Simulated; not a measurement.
# Phonons of Ca3GeO (Pm-3m) against volume

Does Ca3GeO (Pm-3m) expand much on heating, by its phonons?

Method: DFT PBEsol, scalar-relativistic, plane waves, PAW; PAW set soft_1.

### Step 1. Starting point

Symmetry: Pm-3m, No. 221, cubic system. Conventional cell: a = 4.670 Å, b = 4.670 Å, c = 4.670 Å, α = 90.00°, β = 90.00°, γ = 90.00°. Nearest to Ca lie 2 O at 2.33 Å. Nearest to Ge lie 12 Ca at 3.30 Å. O has 6 Ca at 2.33 Å nearest. Farther neighbours and most contacts between anions are not listed.

### Step 2. Response at finite wavevector

The cell comes from relaxations at this level that are not shown. Stability and thermal properties need the whole zone. Linear response on a 4×4×4 q mesh gives force constants as far as a supercell of that size would.

Contents of input.yaml:

```yaml
crystal:
  lattice:
    - [4.6696542731, 0.0, 0.0]
    - [0.0, 4.6696542731, 0.0]
    - [0.0, 0.0, 4.6696542731]
  atoms:
    - { symbol: Ca, position: [0.5, 0.5, 0.0] }
    - { symbol: Ca, position: [0.0, 0.5, 0.5] }
    - { symbol: Ca, position: [0.5, 0.0, 0.5] }
    - { symbol: Ge, position: [0.0, 0.0, 0.0] }
    - { symbol: O, position: [0.5, 0.5, 0.5] }
kpoints:
  mp_grid: { grid: [8, 8, 8] }
hamiltonian:
  xc: pbesol
  pseudopotentials: { kind: paw, paw: { folder: soft_1 }, xc_functional: pbe }
scf:
  occupations: { method: methfessel_paxton, width: 0.2 }
output:
  eigenvalues: true
phonons:
  method: dfpt
  qmesh: [4, 4, 4]
  temperatures: { t_max: 1000, t_step: 50 }
  qpath:
    path:
      - [[0.0, 0.0, 0.0], [0.0, 0.5, 0.0], [0.5, 0.5, 0.0], [0.0, 0.0, 0.0], [0.5, 0.5, 0.5], [0.0, 0.5, 0.0]]
      - [[0.5, 0.5, 0.5], [0.5, 0.5, 0.0]]
    npoints: 10
```

Command:

```sh
> dft run input.yaml --threads 4 --pin off --max-ram 10240MiB --backend cpu --events-out ev --progress --plain --runs-dir out
```

Numbers of over 12 decimals in the logs are rounded to 6 here.

What it wrote:

```text
Engine: dft, x86_64-unknown-linux-gnu
Pseudopotentials: kind: paw
Pseudopotential: Ca, paw, valence charge 10, recommended cutoff 420 eV (normal), soft_1/Ca.paw
Pseudopotential: Ge, paw, valence charge 14, recommended cutoff 420 eV (normal), soft_1/Ge.paw
Pseudopotential: O, paw, valence charge 6, recommended cutoff 420 eV (normal), soft_1/O.paw
Functional definition: PBEsol
  exchange = pbesol_x
  correlation = pbesol_c
Crystal: 5 atoms, lattice volume = 101.825 Å³
Basis set: ecut = 420 eV, 1935 PW (Γ), exchange–correlation on 64×64×64 points (8 copies of the dense FFT grid, shifted against one another)
Bands: 30, of which v1, the nominal top of the filled ones, is band 25 counted from 1 (24 counted from 0)
Symmetry: 48 space group operations
k-points: 35 of 512
Non-local potential: Ca, projectors of the file, l = 0: 3, l = 1: 2, l = 2: 2
Non-local potential: Ge, projectors of the file, l = 0: 2, l = 1: 2, l = 2: 3, l = 3: 1
Non-local potential: O, projectors of the file, l = 0: 2, l = 1: 2, l = 2: 1
PAW form: soft (Blöchl's): semilocal exchange-correlation on the pseudo side does not see the compensation charge
PAW frozen core: Ca, regenerated for the run's functional, and the local potential with it (the file was generated under x = pbe(κ = 0.804, μ = 0.219515), c = pbe(β = 0.066725))
PAW frozen core: Ge, regenerated for the run's functional, and the local potential with it (the file was generated under x = pbe(κ = 0.804, μ = 0.219515), c = pbe(β = 0.066725))
PAW frozen core: O, regenerated for the run's functional, and the local potential with it (the file was generated under x = pbe(κ = 0.804, μ = 0.219515), c = pbe(β = 0.066725))
PAW one-centre angular grid: Ca, 110 points (default); XC on 64 Gauss nodes
PAW one-centre angular grid: Ge, 590 points (default); XC on 64 Gauss nodes
PAW one-centre angular grid: O, 110 points (default); XC on 64 Gauss nodes
Initial density: superposition of atomic densities (chi_scale 0.1, normalization cell, long waves kept (reshape's long-wave potential 0.00 eV rms))
Initial wavefunctions: pseudopotential atomic-orbital guess
Functional: x = pbesol(κ = 0.804, μ = 0.123457), c = pbesol(β = 0.046)
SCF iter   1: F=—  HF=-10203.675412 eV  |F-HF|=—  |Δ(HF+E_count)|=         —  Δρ=1.10e-1  dr2=1.30e1  ethr=3.10e-3  ⟨swp⟩=8.5  Hψ=11267  notcnv=0
automatic band count: the SCF goes on with 35 bands, as 30 were too few: they end inside the smearing window of the response
preconditioner: auto → Resta (q_TF=auto, 2.423 Å⁻¹)  ε∞=2.7  [insulator: Δε(μ)=0.201 eV  Ē_g=18.471 eV  σ=0.200 eV  W_gap=0.63  n_scr=26 (ndim 8)  ℏωp=24.4 eV  f_vac=0.000  D(μ)=0.30/eV (n_scr^D=0)  ε∞_Penn≈2.7]
SCF iter   2: F=—  HF=-10201.218471 eV  |F-HF|=—  |Δ(HF+E_count)|=    2.46e0  S|Δr|=    0.00e0  Δρ=2.03e-2  dr2=6.14e-1  ethr=3.10e-3  ⟨swp⟩=3.0  Hψ=2687  notcnv=0  defer=132
preconditioner: auto → Kerker (q_TF=auto, 2.423 Å⁻¹)  [metal: Δε(μ)=0.075 eV  Ē_g=19.206 eV  σ=0.200 eV  W_gap=0.31  n_scr=26 (ndim 8)  ℏωp=24.4 eV  f_vac=0.000  D(μ)=0.13/eV (n_scr^D=0)]
SCF iter   3: F=—  HF=-10201.190144 eV  |F-HF|=—  |Δ(HF+E_count)|=   2.83e-2  S|Δr|=    0.00e0  Δρ=1.06e-2  dr2=2.03e-1  ethr=1.23e-3  ⟨swp⟩=2.0  Hψ=1884  notcnv=0  defer=140
SCF iter   4: F=—  HF=-10201.179658 eV  |F-HF|=—  |Δ(HF+E_count)|=   1.05e-2  S|Δr|=    0.00e0  Δρ=4.30e-3  dr2=4.48e-2  ethr=4.06e-4  ⟨swp⟩=2.1  Hψ=1840  notcnv=0  defer=140
SCF iter   5: F=—  HF=-10201.161138 eV  |F-HF|=—  |Δ(HF+E_count)|=   1.85e-2  S|Δr|=    0.00e0  Δρ=1.99e-3  dr2=8.44e-3  ethr=8.96e-5  ⟨swp⟩=2.1  Hψ=2292  notcnv=0  defer=135
SCF iter   6: F=—  HF=-10201.159504 eV  |F-HF|=—  |Δ(HF+E_count)|=   1.63e-3  S|Δr|=    0.00e0  Δρ=6.07e-4  dr2=7.27e-4  ethr=1.69e-5  ⟨swp⟩=2.0  Hψ=1859  notcnv=0  defer=135
SCF iter   7: F=—  HF=-10201.159332 eV  |F-HF|=—  |Δ(HF+E_count)|=   1.72e-4  S|Δr|=    0.00e0  Δρ=2.67e-4  dr2=1.16e-4  ethr=1.45e-6  ⟨swp⟩=2.9  Hψ=1929  notcnv=0  defer=135
SCF iter   8: F=—  HF=-10201.159310 eV  |F-HF|=—  |Δ(HF+E_count)|=   2.20e-5  S|Δr|=    0.00e0  Δρ=4.37e-5  dr2=2.58e-6  ethr=2.31e-7  ⟨swp⟩=2.0  Hψ=1350  notcnv=0  defer=135
SCF iter   9: F=—  HF=-10201.159311 eV  |F-HF|=—  |Δ(HF+E_count)|=   1.97e-6  S|Δr|=    0.00e0  Δρ=9.35e-6  dr2=8.13e-8  ethr=5.16e-9  ⟨swp⟩=2.0  Hψ=1862  notcnv=0  defer=135
SCF iter  10: F=—  HF=-10201.159311 eV  |F-HF|=—  |Δ(HF+E_count)|=   6.21e-8  S|Δr|=    0.00e0  Δρ=2.26e-6  dr2=5.56e-9  ethr=1.63e-10  ⟨swp⟩=2.0  Hψ=1860  notcnv=0  defer=135
[...]
SCF 1 converged in 13 iterations: F = -10201.159311 eV  dr2 = 3.53e-12
  greatest PAW one-centre occupation: 0.998 electrons in one spin orbital (limit 2), on the Ge atom at site 3 (counted from 0), in its partial waves of l = 2
Initial density: read from a saved state, or passed on in memory by an earlier SCF of this step, an earlier step, the calling program or the single point that the run made first
[...]
SCF iter   1: F=—  HF=-10201.159311 eV  |F-HF|=—  |Δ(HF+E_count)|=         —  Δρ=4.37e-7  dr2=1.02e-10  ethr=3.32e-7  ⟨swp⟩=3.1  Hψ=7588  notcnv=0
eigensolver tolerance schedule: the retry pair's looser diagonalisation over-reported the residual by 1634701.46 of it (diagonalisation noise at an unbounded share of the residual, at the tolerance the schedule requests for it); recorded, not acted on — ethr = c·dr2/N_el stays at c = 1.0e-1
preconditioner: auto → Kerker (q_TF=auto, 2.423 Å⁻¹)  [metal: Δε(μ)=0.102 eV  Ē_g=18.381 eV  σ=0.200 eV  W_gap=0.41  n_scr=26 (ndim 8)  ℏωp=24.4 eV  f_vac=0.000  D(μ)=0.12/eV (n_scr^D=0)]
SCF iter   2: F=—  HF=-10201.159311 eV  |F-HF|=—  |Δ(HF+E_count)|=   3.17e-8  S|Δr|=    0.00e0  Δρ=2.00e-7  dr2=2.37e-11  ethr=1.00e-12  ⟨swp⟩=4.1  Hψ=2986  notcnv=0
SCF iter   3: F=—  HF=-10201.159311 eV  |F-HF|=—  |Δ(HF+E_count)|=  3.64e-12  S|Δr|=    0.00e0  Δρ=1.31e-7  dr2=1.04e-11  ethr=1.00e-12  ⟨swp⟩=2.0  Hψ=2064  notcnv=0
SCF iter   4: F=-10201.159311 eV  HF=-10201.159311 eV  |F-HF|=0.00e0  |Δ(HF+E_count)|=  3.64e-12  S|Δr|=    0.00e0  Δρ=7.56e-8  dr2=4.01e-12  ethr=1.00e-12  ⟨swp⟩=2.0  Hψ=2059  notcnv=0
SCF 2 converged in 4 iterations: F = -10201.159311 eV  dr2 = 4.01e-12
k-points: 75 of 512 (irreducible under 8 space group operations, time reversal used)
iter 1 solved again at ethr=1.94e-7 eV; its pass at ethr=3.10e-3 eV (dr2=9.71e-5 eV) is discarded
SCF iter   1: F=—  HF=-10201.159199 eV  |F-HF|=—  |Δ(HF+E_count)|=         —  Δρ=6.61e-6  dr2=5.21e-8  ethr=1.94e-7  ⟨swp⟩=3.0  Hψ=13769  notcnv=0  defer=218
[...]
SCF 3 converged in 5 iterations: F = -10201.159198 eV  dr2 = 2.85e-11
NSCF: frozen V_eff on 20 k-points
NSCF: frozen V_eff on 35 k-points
[...]
DFPT response loops at q = (0, 0, 0) (fractional): preconditioner auto → Kerker (q_TF=auto, 2.423 Å⁻¹) (partly filled bands, converged f_vac=0.000); β = 1.00, the filter's whole step (`scf.mixing.beta` (0.50) is not read by the response loops under this deck's `scf.mixing.preconditioner`; to damp them name `kerker` or `kerker_dos`, under which they read `scf.mixing.beta`, and type it under 1.00, their step now; both keys bind the ground state too); Broyden in place of MSR1
NSCF: frozen V_eff on 400 k-points
DFPT response loops at q = (0, 0, 0.25) (fractional): mixed as the last ones told, above
NSCF: frozen V_eff on 250 k-points
DFPT response loops at q = (0, 0, -0.5) (fractional): mixed as the last ones told, above
NSCF: frozen V_eff on 640 k-points
DFPT response loops at q = (0, 0.25, 0.25) (fractional): mixed as the last ones told, above
NSCF: frozen V_eff on 400 k-points
DFPT response loops at q = (0, 0.25, -0.5) (fractional): mixed as the last ones told, above
NSCF: frozen V_eff on 250 k-points
DFPT response loops at q = (0, -0.5, -0.5) (fractional): mixed as the last ones told, above
NSCF: frozen V_eff on 1024 k-points
DFPT response loops at q = (0.25, 0.25, 0.25) (fractional): mixed as the last ones told, above
NSCF: frozen V_eff on 640 k-points
DFPT response loops at q = (0.25, 0.25, -0.5) (fractional): mixed as the last ones told, above
NSCF: frozen V_eff on 400 k-points
DFPT response loops at q = (0.25, -0.5, -0.5) (fractional): mixed as the last ones told, above
NSCF: frozen V_eff on 250 k-points
DFPT response loops at q = (-0.5, -0.5, -0.5) (fractional): mixed as the last ones told, above
SCF converged after 13 iterations
Stability not checked: this state was not tested for a lower state beside it, because cold or Methfessel-Paxton smearing, or corrected tetrahedra, fill the levels in a way that the test cannot read (fill_not_monotonic; see scf.lower_state_search)
Free energy (F): -10201.159311 eV
Harris-Foulkes:  -10201.159311 eV  (|F-HF|=7.28e-12)
Internal energy: -10201.159784 eV  (E = F + TS)
E sigma→0 (E₀):  -10201.159429 eV
Entropy (-TS):   0.000472 eV (0.094 meV/atom)
Fermi energy:    9.374979 eV
Step filling:    the computed levels leave a gap of 0.0000 eV = 0.0 smearing widths at the electron count; against every level under it full and every level over it empty, smearing changes F+E_penalty+E_count by -0.113 meV and its σ→0 estimate by -0.231 meV
--- Per-component energies (eV) ---
  E_band       = -503.144038
  E_kinetic    = 1028.358168
  E_local      = -4528.728210  (includes V_loc(G=0)·N_el)
  E_nonlocal   = 545.251466
  E_hartree    = 1818.990464
  E_xc         = -524.295003
  E_vxc        = -633.611357  (∫ρ·V_xc dr)
  E_paw        = -4660.432163  (= ΣΔE_a)
  E_vpaw       = -552.395833  (= ΣTr[D̂ρ^β])
  E_aug_tail   = 0.000769  (compensation charges beyond the density's cutoff)
  E_ewald      = -3881.614884
  E_core_change = 1.309609  (= ΣΔE_core)
  E_smearing   = 0.000472  (= −TS)
  E_closure    = 0.000000  (closes the sum)
  Σ components = -10201.159311   (vs F -10201.159311, Δ=0.00e0)
--- Band table (eV; the first three rows and the last of 35) ---
  k-point 0: bands = [... 21 lower, 5.0709, 9.3451, 9.3451, 9.4470, 9.4470, 9.4470, 10.0272, 10.0272, ... 6 higher]
  k-point 1: bands = [... 21 lower, 5.0494, 8.3318, 9.1401, 9.1401, 9.4712, 9.9942, 10.0835, 10.4577, ... 6 higher]
  k-point 2: bands = [... 21 lower, 4.9994, 7.2702, 8.7809, 8.7809, 9.8215, 10.2373, 10.4750, 11.1779, ... 6 higher]
  k-point 34: bands = [... 21 lower, 3.6313, 7.8881, 7.8881, 7.8881, 10.5005, 10.5005, 10.5005, 12.1553, ... 6 higher]
--- Phonons (Γ-DFPT): 4 representative perturbations + reference (Σ response iterations 12) ---
  ASR residual: 2.853e-4 → 0.000e0 eV/Å²; symmetrization residual: 6.030e-6 eV/Å²
  ASR residual per site (eV/Å²): 2.85e-4 2.85e-4 2.85e-4 8.39e-6 1.72e-4
  Γ frequencies (cm⁻¹): 0.00 0.00 0.00 109.05 109.05 109.05 133.11 133.11 133.11 262.45 262.45 262.45 342.46 342.46 342.46
--- Phonons (arbitrary-q DFPT): 10 irreducible q on the 4×4×4 mesh ---
  q = [0.0000, 0.0000, 0.0000] (star 1, of the zone-centre solve; hermiticity 1.33e-6, symmetrization 1.98e-12): -0.00 0.00 0.00 109.05 109.05 109.05 133.11 133.11 133.11 262.45 262.45 262.45 342.46 342.46 342.46
  q = [0.0000, 0.0000, 0.2500] (star 6, 9 solved perturbations in 1560 linear systems a pass and spin channel, the states on 200 of 512 k-point pairs; hermiticity 1.03e-6, symmetrization 2.05e-12): 63.67 63.67 96.91 112.66 112.66 134.37 140.53 140.53 166.39 254.69 254.69 273.01 344.42 344.42 403.63
  q = [0.0000, 0.0000, -0.5000] (star 3, 9 solved perturbations in 975 linear systems a pass and spin channel, the states on 125 of 512 k-point pairs; hermiticity 5.71e-7, symmetrization 1.75e-8): 99.06 99.06 99.17 99.17 128.39 134.74 153.15 153.15 188.32 244.91 244.91 276.00 346.18 346.18 422.61
  q = [0.0000, 0.2500, 0.2500] (star 12, 9 solved perturbations in 2460 linear systems a pass and spin channel, the states on 320 of 512 k-point pairs; hermiticity 4.61e-7, symmetrization 1.72e-13): 75.13 84.90 110.90 111.77 118.92 130.46 141.08 142.04 195.99 238.45 244.63 293.14 344.91 359.91 393.50
  q = [0.0000, 0.2500, -0.5000] (star 12, 15 solved perturbations on 200 of 512 k-point pairs; hermiticity 8.55e-7, symmetrization 3.49e-8): 74.60 100.76 112.98 119.61 120.53 127.93 150.18 150.55 221.65 223.82 231.26 306.18 345.33 367.27 397.80
  q = [0.0000, -0.5000, -0.5000] (star 3, 9 solved perturbations in 975 linear systems a pass and spin channel, the states on 125 of 512 k-point pairs; hermiticity 3.37e-7, symmetrization 1.16e-7): -29.41 102.38 118.00 118.00 146.72 146.72 147.87 147.87 204.08 210.51 244.47 336.42 344.56 380.35 380.35
  q = [0.2500, 0.2500, 0.2500] (star 8, 4 solved perturbations in 1376 linear systems a pass and spin channel, the states on 512 of 512 k-point pairs; hermiticity 5.21e-7, symmetrization 3.63e-12): 76.74 76.74 92.62 114.49 114.49 116.99 175.13 175.13 191.80 233.60 233.60 304.48 362.11 362.11 390.42
  q = [0.2500, 0.2500, -0.5000] (star 12, 9 solved perturbations in 2460 linear systems a pass and spin channel, the states on 320 of 512 k-point pairs; hermiticity 5.86e-7, symmetrization 1.52e-7): 67.46 79.69 85.20 111.25 112.96 119.40 170.83 197.77 215.52 219.26 224.65 313.31 364.61 379.93 389.56
  q = [0.2500, -0.5000, -0.5000] (star 6, 9 solved perturbations in 1560 linear systems a pass and spin channel, the states on 200 of 512 k-point pairs; hermiticity 6.85e-7, symmetrization 1.02e-7): -34.74 71.90 71.90 111.10 117.39 117.39 198.44 198.44 204.23 214.56 228.08 332.15 383.57 383.57 383.90
  q = [-0.5000, -0.5000, -0.5000] (star 1, 4 solved perturbations in 350 linear systems a pass and spin channel, the states on 125 of 512 k-point pairs; hermiticity 1.37e-8, symmetrization 2.45e-9): -40.30 -40.30 -40.30 116.48 116.48 116.48 204.49 204.49 216.97 216.97 216.97 369.69 387.52 387.52 387.52
  sum rule: each row above includes the acoustic sum rule's correction from the zone centre's row sums; it moved no ω² by more than (1.71 cm⁻¹)²
  mesh force constants: q→R imaginary residual 5.84e-19; ASR residual 2.853e-4 → 0.000e0 eV/Å²; symmetrization residual 5.329e-15 eV/Å²
  interpolated dispersion: 62 rows × 15 modes
  density of states and harmonic sums: on the 16×16×16 q-mesh, interpolated from the force constants of a 4×4×4 supercell (no non-analytic term)
  largest difference from the sums on the solved wave vectors: F 4.38e-2 eV, S 5.49e-5 and C_V 1.19e-5 eV/K
  zero-point energy: 0.186386 eV/cell   skipped modes (ω ≤ 0): 36, of them read as no rigid motion or as one in doubt: 33 (1.055e-1 modes/cell left out, lowest -40.30 cm⁻¹)   left out of the sums: 7.08e-3 of the cell's modes: C_V's classical limit lies that fraction below 3 k_B per atom; for a crystal, a wire or a layer, F and S can be off by more, and a phonons.interpolated_qmesh denser along its periods is the remedy for the sampling
```

Wall time 13 min (4 threads of Intel Xeon Platinum 8488C (Sapphire Rapids), shared host); peak memory 3.9 GiB.

In the SCF lines HF is the Harris–Foulkes energy and dr2 the Hartree energy of the density residual, in eV; the loop may stop once dr2 is under the threshold and the program's other checks hold. Hψ counts applications of the Hamiltonian.

This step gave:

* volume per atom: 20.36 Å³
* gap on the k-mesh: 0 eV
* sum-rule residual before enforcement: 2.85e-4 eV/Å²
* lowest frequency on the path: -40.30 cm⁻¹
* point group: m-3m
* highest frequency on the path or at a solved wavevector: 422.8 cm⁻¹
* highest optical mode at the zone centre (no LO-TO term): 342.5 cm⁻¹
* lowest optical zone-centre mode: 109.0 cm⁻¹
* lowest mode on the q mesh (acoustic modes at Γ apart): -40.3 cm⁻¹

Frequencies (cm⁻¹) solved at each irreducible wavevector; negative means imaginary. Frequencies by wavevector, by row:

| q in reciprocal lattice units | star | mode 1 | mode 2 | mode 3 | mode 4 | mode 13 | mode 14 | mode 15 |
| --- | --- | --- | --- | --- | --- | --- | --- | --- |
| 0 0 0 | 1 | 0 | 0 | 0 | 109 | 342.5 | 342.5 | 342.5 |
| 0 0 0.25 | 6 | 63.7 | 63.7 | 96.9 | 112.7 | 344.4 | 344.4 | 403.6 |
| 0 0 -0.5 | 3 | 99.1 | 99.1 | 99.2 | 99.2 | 346.2 | 346.2 | 422.6 |
| 0 0.25 0.25 | 12 | 75.1 | 84.9 | 110.9 | 111.8 | 344.9 | 359.9 | 393.5 |
| 0 0.25 -0.5 | 12 | 74.6 | 100.8 | 113 | 119.6 | 345.3 | 367.3 | 397.8 |
| 0 -0.5 -0.5 | 3 | -29.4 | 102.4 | 118 | 118 | 344.6 | 380.4 | 380.4 |
| 0.25 0.25 0.25 | 8 | 76.7 | 76.7 | 92.6 | 114.5 | 362.1 | 362.1 | 390.4 |
| 0.25 0.25 -0.5 | 12 | 67.5 | 79.7 | 85.2 | 111.2 | 364.6 | 379.9 | 389.6 |
| 0.25 -0.5 -0.5 | 6 | -34.7 | 71.9 | 71.9 | 111.1 | 383.6 | 383.6 | 383.9 |
| -0.5 -0.5 -0.5 | 1 | -40.3 | -40.3 | -40.3 | 116.5 | 387.5 | 387.5 | 387.5 |

Symmetry leaves 10 wavevectors to solve. The lowest mode among them, the acoustic zeros apart, lies at q = (-0.5, -0.5, -0.5) and is imaginary, 40.3i cm⁻¹, so the energy falls along it.

### Step 3. Relaxing at another volume, volume ratio 0.97

The volume is scaled by 0.97 and held; symmetry leaves nothing to relax, so this is a single point. The modes can then be followed against volume.

input.yaml, the sections that differ from step 2:

```yaml
crystal:
  lattice:
    - [4.622482823, 0.0, 0.0]
    - [0.0, 4.622482823, 0.0]
    - [0.0, 0.0, 4.622482823]
  atoms:
    - { symbol: Ca, position: [0.5, 0.5, 0.0] }
    - { symbol: Ca, position: [0.0, 0.5, 0.5] }
    - { symbol: Ca, position: [0.5, 0.0, 0.5] }
    - { symbol: Ge, position: [0.0, 0.0, 0.0] }
    - { symbol: O, position: [0.5, 0.5, 0.5] }
output:
  forces: true
  stress: true
  eigenvalues: true
# kpoints, hamiltonian, scf: as in step 2
# phonons: removed
```

What it wrote:

```text
[...]
Crystal: 5 atoms, lattice volume = 98.770 Å³
Basis set: ecut = 420 eV, 1935 PW (Γ), exchange–correlation on 64×64×64 points (8 copies of the dense FFT grid, shifted against one another)
Bands: 30, of which v1, the nominal top of the filled ones, is band 25 counted from 1 (24 counted from 0)
Symmetry: 48 space group operations
[...]
k-points: 35 of 512
[...]
k-point 0: bands = [... 21 lower, 5.3874, 9.6603, 9.6603, 9.8114, 9.8114, 9.8114, 10.3379, 10.3379, ... 1 higher]
  k-point 1: bands = [... 21 lower, 5.3645, 8.6660, 9.4787, 9.4787, 9.7904, 10.3669, 10.3957, 10.7975, ... 1 higher]
  k-point 2: bands = [... 21 lower, 5.3105, 7.5882, 9.1053, 9.1053, 10.1514, 10.5537, 10.8746, 11.5425, ... 1 higher]
  k-point 34: bands = [... 21 lower, 3.8607, 8.2296, 8.2296, 8.2296, 10.8759, 10.8759, 10.8759, 12.5389, ... 1 higher]
[key lines of the parts left out:]
SCF converged after 10 iterations
Free energy (F): -10201.140241 eV
Fermi energy:    9.705523 eV
P = ⅓ Tr σ = 2.0554 GPa (20.554 kbar)
```

Wall time 1.6 s (4 threads); peak memory 0.46 GiB.

Numbers from this step:

```yaml
pressure: 2.055 GPa
volume_per_atom: 19.75 Å³
```

The run ends at a pressure of 2.06 GPa.

(Continued in part 2 of 2.)

[Logs are printed without paths, hosts, clocks, repeated set-up lines and the standing remarks that a program may print on its own settings, such as how far it seeks lower states.]

[Hosts, paths, dates, database ids (printed as entryN), source tags and the programs' standing remarks are cut or masked in the printed files.]
